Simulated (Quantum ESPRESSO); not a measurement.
BP, space group F-43m: vibrational modes at Γ.

Method: DFT PBE, scalar-relativistic, plane waves, PseudoDojo norm-conserving pseudopotentials (Quantum ESPRESSO 7.5). Run with cutoff 84 Ry, 12×12×12 k-mesh, fixed occupations, acoustic sum rule “simple”.

Unit eigenvectors of the mass-weighted matrix after the sum rule; no LO-TO term. The modes at Γ (shares of kinetic energy by element, %):

```csv
mode,frequency (cm⁻¹),symmetry,B %,P %
1,0.0,acoustic,26,74
2,0.0,acoustic,26,74
3,0.0,acoustic,26,74
4,800.0,T2,74,26
5,800.0,T2,74,26
6,800.0,T2,74,26
```

Displacements in mode 5 (800.0 cm⁻¹), the largest set to 1:
```
B1   0.00  1.00  0.00
P2   0.00 -0.35  0.00
```

Question: Read off the main features.

The highest mode in this list at Γ, 800.0 cm⁻¹, is mostly motion of B (74 % of the kinetic energy). 2 atoms give 6 modes, of which three are translations at zero and 3 are optical. In the optical mode the centre of mass rests, so B takes the share M(P)/(M(B) + M(P)) = 74 % of the kinetic energy.

Measured cost of this study's runs, whether or not they are used above (PBE, BP, 2 atoms, k-mesh 12×12×12, cutoff 84 Ry), on shared hosts:

| program | run | q-mesh | hardware | wall time |
| --- | --- | --- | --- | --- |
| Quantum ESPRESSO's pw.x | SCF | – | 4 MPI ranks of AMD EPYC 9R14 (Zen 4) | 4 s |
| Quantum ESPRESSO's ph.x | phonons by linear response | 4×4×4 | 4 MPI ranks of AMD EPYC 9R14 (Zen 4) | 21 min |
| Quantum ESPRESSO's dynmat.x | zone-centre modes, IR and Raman | – | 1 thread of AMD EPYC 9R14 (Zen 4) | 0.66 s |

Each time is that of one step. Some steps read the files of earlier runs, which need not all be listed here.

[Host names and launcher messages were left out of these logs when they were recorded.]

[Logs are printed without paths, hosts, clocks, repeated set-up lines and the standing remarks that a program may print on its own settings, such as how far it seeks lower states.]

[Hosts, paths, dates, database ids (printed as entryN), source tags and the programs' standing remarks are cut or masked in the printed files.]
